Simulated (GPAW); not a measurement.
Consider LiCuO2 (C2/m).

```xyz
8
Lattice="5.7058 0.0000 0.0000 0.1443 1.3486 4.8005 0.1443 -1.3486 4.8005" Properties=species:S:1:pos:R:3 pbc="T T T"
Cu    0.0000    0.0000    0.0000
Cu    2.9972    0.0000    4.8005
O     2.5995    0.0000    1.2104
O     5.5967    0.0000    6.0109
O     0.3977    0.0000    3.5901
O     3.3949    0.0000    8.3906
Li    4.3515    0.0000    2.4002
Li    1.6429    0.0000    7.2007
```

Absorber: atom 7, with 4 O at 2.11 Å and 2 O at 2.12 Å (distorted octahedral, site symmetry 2/m). Method: GPAW, LDA + U (Cu 5 eV), full core hole (charged cell), 24-atom cell with 6.3 Å between holes, 3×3×3 k points, dipole transitions, Gaussian full width 0.9 eV up to 4 eV, rising linearly to 3.5 eV at 25 eV.

Question: Where do the maxima of the Li K edge fall?

Main maxima up to 24 eV above the zero (height): 0.7 eV (0.21), 6.5 eV (2.03) and 8.5 eV (3.88). A K edge sees empty p states on the absorber. The total-energy difference plus the lowest empty eigenvalue puts the zero at 51.76 eV. The tabulated edge of the element is 54.7 eV. The functional and the charged cell's background leave an error in such absolute values: in the free atom LDA prices this hole 1.0 eV below PBE (computed apart), and PBE is itself good to a few eV.

The Li K spectrum (energy from the lowest empty level; intensity scaled to a mean of 1 over the first 20 eV; polarised curves are means over the symmetry-equivalent atoms):

```
E (eV)  isotropic  ε ∥ x  ε ∥ y  ε ∥ z
  -2.0       0.00   0.00   0.00   0.00
  -1.0       0.00   0.00   0.00   0.00
   0.0       0.09   0.11   0.09   0.07
   1.0       0.18   0.12   0.27   0.14
   2.0       0.01   0.00   0.01   0.00
   3.0       0.00   0.00   0.00   0.00
   4.0       0.01   0.00   0.00   0.01
   5.0       0.29   0.13   0.24   0.50
   6.0       1.66   0.70   2.51   1.78
   7.0       1.88   0.94   2.95   1.76
   8.0       3.29   2.98   3.60   3.28
   9.0       3.40   4.72   2.22   3.26
  10.0       2.05   3.11   0.61   2.44
  11.0       1.68   2.63   0.49   1.93
  12.0       0.99   1.45   0.66   0.86
  13.0       0.80   0.73   1.15   0.52
  14.0       0.80   0.53   1.41   0.46
  15.0       0.72   0.36   1.38   0.41
  16.0       0.68   0.26   1.31   0.47
  17.0       0.55   0.27   0.89   0.48
  18.0       0.38   0.27   0.43   0.45
  19.0       0.32   0.25   0.24   0.48
  20.0       0.33   0.27   0.21   0.53
  21.0       0.36   0.33   0.23   0.53
  22.0       0.39   0.40   0.26   0.51
  23.0       0.39   0.43   0.29   0.46
  24.0       0.40   0.47   0.30   0.43
  25.0       0.41   0.49   0.30   0.44
  26.0       0.40   0.46   0.31   0.44
  27.0       0.40   0.40   0.36   0.42
  28.0       0.40   0.34   0.44   0.43
  29.0       0.42   0.31   0.52   0.44
  30.0       0.44   0.32   0.56   0.43
  31.0       0.44   0.37   0.55   0.39
  32.0       0.43   0.42   0.51   0.35
```

The hole lies in one spin channel, while the script sums the empty states of both and takes the lower zero; where the two channels are split, this blurs and shifts the curve. The starting moments shrank to 0.00 μB or less, so this is hardly a magnetic state. The holes are only 6.3 Å apart, so the shape is probably not converged with cell size; no larger cell was run here. The mesh is coarse (0.37 Å⁻¹ between points), so small maxima may be mesh ripples. Lifetime broadening is put in by hand, and intensities beyond about 20 eV depend on it and on the partial waves; weight that the partial waves miss at high energy is lost. The structure is a computed Materials Project entry and may be a hypothetical form.

Run times and hardware (GPAW, LDA+U, spin-polarised, LiCuO2, cutoff 500 eV), all on 4 MPI ranks of Arm Neoverse V2, shared host:

| run | atoms | k-mesh | spectrum's k-mesh | empty bands | core hole | wall time |
| --- | --- | --- | --- | --- | --- | --- |
| SCF | 8 | 3×7×7 | – | – | – | 56 s |
| core-level spectrum | 24 | 2×2×2 | 3×3×3 | 135 | FCH | 6.3 min |

[Banner, clock and machine lines of the logs are left out without a mark of their own.]

[Logs are printed without paths, hosts, clocks, repeated set-up lines and the standing remarks that a program may print on its own settings, such as how far it seeks lower states.]

[Hosts, paths, dates, database ids (printed as entryN), source tags and the programs' standing remarks are cut or masked in the printed files.]

[Lists of maxima count a maximum above −3 eV only where it reaches 4 % of the highest in the window and stands out from its surroundings by 2 % of it (1.5 % where it reaches 55 %); shoulders and weaker maxima are passed over, and of the rest the first, up to two pre-edge ones and the few strongest are named.]
